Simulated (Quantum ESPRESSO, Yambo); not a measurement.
# TlBr (Pm-3m): G0W0 with Yambo, start to end, part 2 of 3

How does a plane-wave GW calculation on TlBr (Pm-3m) run from the first input to the gap?

Quantum ESPRESSO 7.5 and Yambo 5.3.0; PBE and many-body steps on it, plane waves. Known limits of the many-body steps: not at the basis limit; no spin-orbit coupling; coarse k mesh.

So far. Step 2 (Ground state): The gap is direct, at (0.000, 0.000, -0.500). Step 3 (Bands along the symmetry lines): The gap is 1.864 eV, as in the run before at this level.

### Step 4. Empty states on the mesh, 4×4×4 mesh, 162 bands

Level of this step: DFT, PBE, plane waves, norm-conserving pseudopotentials (Quantum ESPRESSO).

The sums over transitions need many empty states on a uniform mesh; this step solves for them.

pw.in reads:

```
&control
  calculation = 'nscf'
  prefix = 'x'
  outdir = 'o'
  pseudo_dir = 'pseudo'
/
&system
  ibrav = 0
  nat = 2
  ntyp = 2
  ecutwfc = 76.0
  nbnd = 162
  force_symmorphic = .true.
/
&electrons
  conv_thr = 1e-9
  electron_maxstep = 80
  diago_full_acc = .true.
  diago_thr_init = 5e-6
/
ATOMIC_SPECIES
  Tl 204.38 Tl.upf
  Br 79.904 Br.upf
CELL_PARAMETERS angstrom
  3.9800000000 0.0000000000 0.0000000000
  0.0000000000 3.9800000000 0.0000000000
  0.0000000000 0.0000000000 3.9800000000
ATOMIC_POSITIONS crystal
  Tl 0.0000000000 0.0000000000 0.0000000000
  Br 0.5000000000 0.5000000000 0.5000000000
K_POINTS automatic
  4 4 4 0 0 0
```

Run with:

```sh
$ OMP_NUM_THREADS=1 mpirun -n 4 pw.x -nk 4 -in pw.in > pw.out
```

Log:

```text
[banner, memory and clock lines left out]
Program PWSCF v.7.5 starts

     Atomic positions and unit cell read from directory:
     o/x.save/

     Message from routine setup:
     using ibrav=0 with symmetry is DISCOURAGED, use correct ibrav instead

     G-vector sticks info

     bravais-lattice index     =            0
     lattice parameter (alat)  =       7.5211  a.u.
     unit-cell volume          =     425.4473 (a.u.)^3
     number of atoms/cell      =            2
     number of atomic types    =            2
     number of electrons       =        38.00
     number of Kohn-Sham states=          162
     kinetic-energy cutoff     =      76.0000  Ry
     charge density cutoff     =     304.0000  Ry
     Exchange-correlation= PBE
                           (   1   4   3   4   0   0   0)

     celldm(1)=   7.521110  celldm(2)=   0.000000  celldm(3)=   0.000000
     celldm(4)=   0.000000  celldm(5)=   0.000000  celldm(6)=   0.000000

     crystal axes: (cart. coord. in units of alat)
               a(1) = (   1.000000   0.000000   0.000000 )
               a(2) = (   0.000000   1.000000   0.000000 )
               a(3) = (   0.000000   0.000000   1.000000 )

     reciprocal axes: (cart. coord. in units 2 pi/alat)
               b(1) = (  1.000000  0.000000  0.000000 )
               b(2) = (  0.000000  1.000000  0.000000 )
               b(3) = (  0.000000  0.000000  1.000000 )
     Pseudo is Norm-conserving + core correction, Zval = 21.0
     Generated using ONCVPSP code by D. R. Hamann
     Using radial grid of 2026 points,  7 beta functions with:
     Pseudo is Norm-conserving + core correction, Zval = 17.0
     Generated using ONCVPSP code by D. R. Hamann
     Using radial grid of 1098 points,  6 beta functions with:
     Tl               21.00   204.38000     Tl( 1.00)
     Br               17.00    79.90400     Br( 1.00)

     48 Sym. Ops., with inversion, found

   Cartesian axes

     site n.     atom                  positions (alat units)
         1        Tl     tau(   1) = (   0.0000000   0.0000000   0.0000000  )
         2        Br     tau(   2) = (   0.5000000   0.5000000   0.5000000  )

     number of k points=    10
                       cart. coord. in units 2pi/alat
        k(    1) = (   0.0000000   0.0000000   0.0000000), wk =   0.0312500
        k(    2) = (   0.0000000   0.0000000   0.2500000), wk =   0.1875000
        k(    3) = (   0.0000000   0.0000000  -0.5000000), wk =   0.0937500
[...]
k(    9) = (   0.2500000  -0.5000000  -0.5000000), wk =   0.1875000
        k(   10) = (  -0.5000000  -0.5000000  -0.5000000), wk =   0.0312500

     Dense  grid:    38089 G-vectors     FFT dimensions: (  45,  45,  45)

     The potential is recalculated from file :
     o/x.save/charge-density

     Starting wfcs are   22 randomized atomic wfcs +  140 random wfcs

     Band Structure Calculation

     End of band structure calculation

          k = 0.0000 0.0000 0.0000 (  4729 PWs)   bands (ev):

  -117.9295 -63.0349 -63.0349 -63.0349 -51.9404 -51.9404 -51.9404 -51.9401
   -51.9401  -6.2062  -2.5775  -2.5775  -2.4016  -2.4016  -2.4016   2.8811
     6.2297   6.2297   6.2297  14.5495  14.5495  14.7602  14.7602  14.7602
[...]
[... 9 further rows ...]
[...]
98.8887  99.0413

          k = 0.0000 0.0000 0.2500 (  4757 PWs)   bands (ev):

[...]
[... 9 further rows ...]
[...]
100.6591 100.6591

          k = 0.0000 0.0000-0.5000 (  4748 PWs)   bands (ev):

[...]
55.0355  55.1571  55.4642  56.1786  57.0943  57.7847  57.7847  59.0176
     [... 9 further rows ...]
    96.7059  97.5828  98.2717  98.3390  99.8343 100.0237 100.0237 100.1866
   100.1866 100.8100

          k = 0.0000 0.2500 0.2500 (  4741 PWs)   bands (ev):

     [... further k-points ...]

     highest occupied, lowest unoccupied level (ev):     7.5293    9.3938

     XML data file, pseudopotentials, collected wavefunctions
```

It took 22 s on 4 MPI ranks of Arm Neoverse V1, shared host; peak memory 0.46 GiB.

This step gave:

```yaml
gap: 1.864 eV
k_of_the_valence_top: 0, 0, -0.5
k_of_the_conduction_bottom: 0, 0, -0.5
least_direct_gap: 1.864 eV
k_points_computed: 10
lowest_point_of_the_top_converged_band_above_the_valence_top: 91.5119 eV
```

On this mesh the gap is 1.864 eV.

### Step 5. Conversion and set-up

This step: Yambo 5.3.0; conversion and set-up on PBE, plane waves, norm-conserving pseudopotentials.

The states are converted to the many-body program's format and the q mesh is built.

Run with:

```sh
$ (cd o/x.save; p2y > p2y.log; mv SAVE ../..); yambo > setup.log
```

Log:

```text
 Yambo, version 5.3.0

 [02] CORE Variables Setup
 =========================

  [02.01] Unit cells
  ==================

  Cell kind             :  CUB
  Atoms in the cell     :  Tl  Br
  number of Tl atoms    :  1
  number of Br atoms    :  1

  List of atomic masses
  Mass of Tl    :  204.3800
  Mass of Br    :  79.90400

  List of atomic coordinates    : [cc]
  Tl1       :  0.000000  0.000000  0.000000  order 1
  Br1       :  3.760555  3.760555  3.760555  order 2

  Alat factors          :  7.521110  7.521110  7.521110 [a.u.]
  Direct lattice volume :  425.4473 [a.u.]
  Direct lattice vectors:  A[ 1 ]  A[ 2 ]  A[ 3 ]
   A[ 1 ]:  1.000000  0.000000  0.000000  [iru]
   7.521110  0.000000  0.000000  [cc]
   A[ 2 ]:  0.000000  1.000000  0.000000  [iru]
   0.000000  7.521110  0.000000  [cc]
   A[ 3 ]:  0.000000  0.000000  1.000000  [iru]
   0.000000  0.000000  7.521110  [cc]

  Recip. lattice volume :  0.583034 [a.u.]
  Recip. lattice vectors:  B[ 1 ]  B[ 2 ]  B[ 3 ]
   B[ 1 ]:  1.000000  0.000000  0.000000  [iku]
   0.835407  0.000000  0.000000  [cc]
   B[ 2 ]:  0.000000  1.000000  0.000000  [iku]
   0.000000  0.835407  0.000000  [cc]
   B[ 3 ]:  0.000000  0.000000  1.000000  [iku]
   0.000000  0.000000  0.835407  [cc]

  [02.02] Symmetries
  ==================

  Inversion symmetry    : yes
  Spatial inversion     : yes
  Inversion index       :  25
  K-space Time-reversal : no
  Magnetic symmetries   : no
  Group table correct   : yes
  Symmetries units      :  [cc]

   [S  1]:  1.000000  0.000000  0.000000  0.000000  1.000000  0.000000  0.000000  0.000000  1.000000
   [S  2]: -1.000000  0.000000  0.000000  0.000000 -1.000000  0.000000  0.000000  0.000000  1.000000
   [S  3]: -1.000000  0.000000  0.000000  0.000000  1.000000  0.000000  0.000000  0.000000 -1.000000
[...]
[... 36 further rows ...]
   [S 47]:  0.000000  1.000000  0.000000  0.000000  0.000000 -1.000000  1.000000  0.000000  0.000000
   [S 48]:  0.000000 -1.000000  0.000000  0.000000  0.000000  1.000000  1.000000  0.000000  0.000000

  [02.03] Reciprocal space
  ========================

  nG shells         :   366
  nG charge         :   38089
  nG WFs            :   6015
  nC WFs            :   4782
  G-vecs. in first 36 shells:  [ Number ]
     1    7   19   27   33   57   81   93  123
    147   171   179   203   251   257   305   341   365
    389   437   461   485   515   587   619   691   739
[...]
...
  Shell energy in first 36 shells:  [ mHa ]
[...]
6979.04      7327.99      7676.95      8374.85      8723.80      9072.76      9421.71      10119.6      10468.6
    11166.5      11515.4      11864.4      12213.3      12562.3      12911.2      13260.2      13958.1      14307.0
  ...

  [02.04] K-grid lattice
  ======================

  Compatible Grid is   : 3D
  Base K vectors       :  K_min[ 1 ]  K_min[ 2 ]  K_min[ 3 ]
[...]
BZ  K-points                                      :   64

  K/Q-points units:
  rlu = crystal or reduced units; cc = cartesian coordinates; iku = interal k-units

  K [ 1]         [rlu]:  0.000000  0.000000  0.000000
         WF components:   4729
  K [ 2]         [rlu]:  0.000000  0.000000  0.250000
         WF components:   4757
  K [ 3]         [rlu]:  0.000000  0.000000 -0.500000
         WF components:   4748
[...]
K [ 8]         [rlu]:  0.250000  0.250000 -0.500000
[...]
K [ 9]         [rlu]:  0.250000 -0.500000 -0.500000
         WF components:   4736
  K [10]         [rlu]: -0.500000 -0.500000 -0.500000
         WF components:   4776

  [02.05] Energies & Occupations
  ==============================

  [X] === General ===
  [X] Electronic Temperature                        :  0.000000  0.000000 [eV K]
  [X] Bosonic    Temperature                        :  0.000000  0.000000 [eV K]
  [X] Finite Temperature mode                       : no
  [X] El. density                                   :  0.60275E+24 [cm-3]
  [X] Fermi Level                                   :  7.529349 [eV]

  [X] === Gaps and Widths ===
  [X] Conduction Band Min                           :  1.864467 [eV]
  [X] Valence Band Max                              :  0.000000 [eV]
  [X] Filled Bands                                  :  19
  [X] Empty Bands                                   :   20  162
  [X] Direct Gap                                    :  1.864467 [eV]
  [X] Direct Gap localized at k                     :  3
  [X] Indirect Gap                                  :  1.864467 [eV]
  [X] Indirect Gap between kpts                     :  3  3
  [X] Last valence band width                       :  1.916830 [eV]
  [X] 1st conduction band width                     :  5.155643 [eV]

  E @ K [ 1]:  [eV]
  -125.4589  -70.5642  -70.5642  -70.5642  -59.4697  -59.4697  -59.4697  -59.4694
  -59.46940 -13.73551 -10.10682 -10.10682  -9.93091  -9.93091  -9.93091  -4.64828
  -1.299691 -1.299691 -1.299691  7.020110  7.020110  7.230825  7.230825  7.230825
[...]
occ @ K [ 1]
[...]
E @ K [ 2]:  [eV]
[...]
occ @ K [ 2]
[...]
E @ K [ 3]:  [eV]
[...]
occ @ K [ 3]
[...]
E @ K [ 8]:  [eV]
[...]
occ @ K [ 8]
[...]
E @ K [ 9]:  [eV]
[...]
occ @ K [ 9]
[...]
E @ K [10]:  [eV]
[...]
occ @ K [10]
[...]
0.000000  0.000000  0.000000  0.000000  0.000000  0.000000  0.000000  0.000000
   0.000000  0.000000  0.000000  0.000000  0.000000  0.000000  0.000000  0.000000

 [03] Transferred momenta grid and indexing
 ==========================================

 IBZ Q-points                                      :  10
 BZ  Q-points                                      :   64

 K/Q-points units:
 rlu = crystal or reduced units; cc = cartesian coordinates; iku = interal k-units

 Q [ 1]         [rlu]:  0.000000  0.000000  0.000000
 Q [ 2]         [rlu]:  0.000000  0.000000  0.250000
 Q [ 3]         [rlu]:  0.000000  0.000000 -0.500000
[...]
Q [ 8]         [rlu]:  0.250000  0.250000 -0.500000
 Q [ 9]         [rlu]:  0.250000 -0.500000 -0.500000
 Q [10]         [rlu]: -0.500000 -0.500000 -0.500000

  [03.01] X indexes
  =================

   [03.01.01] Sigma indexes
   ========================

 [06] Game Over & Game summary
```

(Part 2 of 3 ends here.)

[Paths, hosts, dates, memory and timing lines, banners, echoed tables and standing remarks are left out of the program output.]

[Logs are printed without paths, hosts, clocks, repeated set-up lines and the standing remarks that a program may print on its own settings, such as how far it seeks lower states.]

[Runs of the session that timed out or met a known fault of the program may be left out.]

[Hosts, paths, dates, database ids (printed as entryN), source tags and the programs' standing remarks are cut or masked in the printed files.]
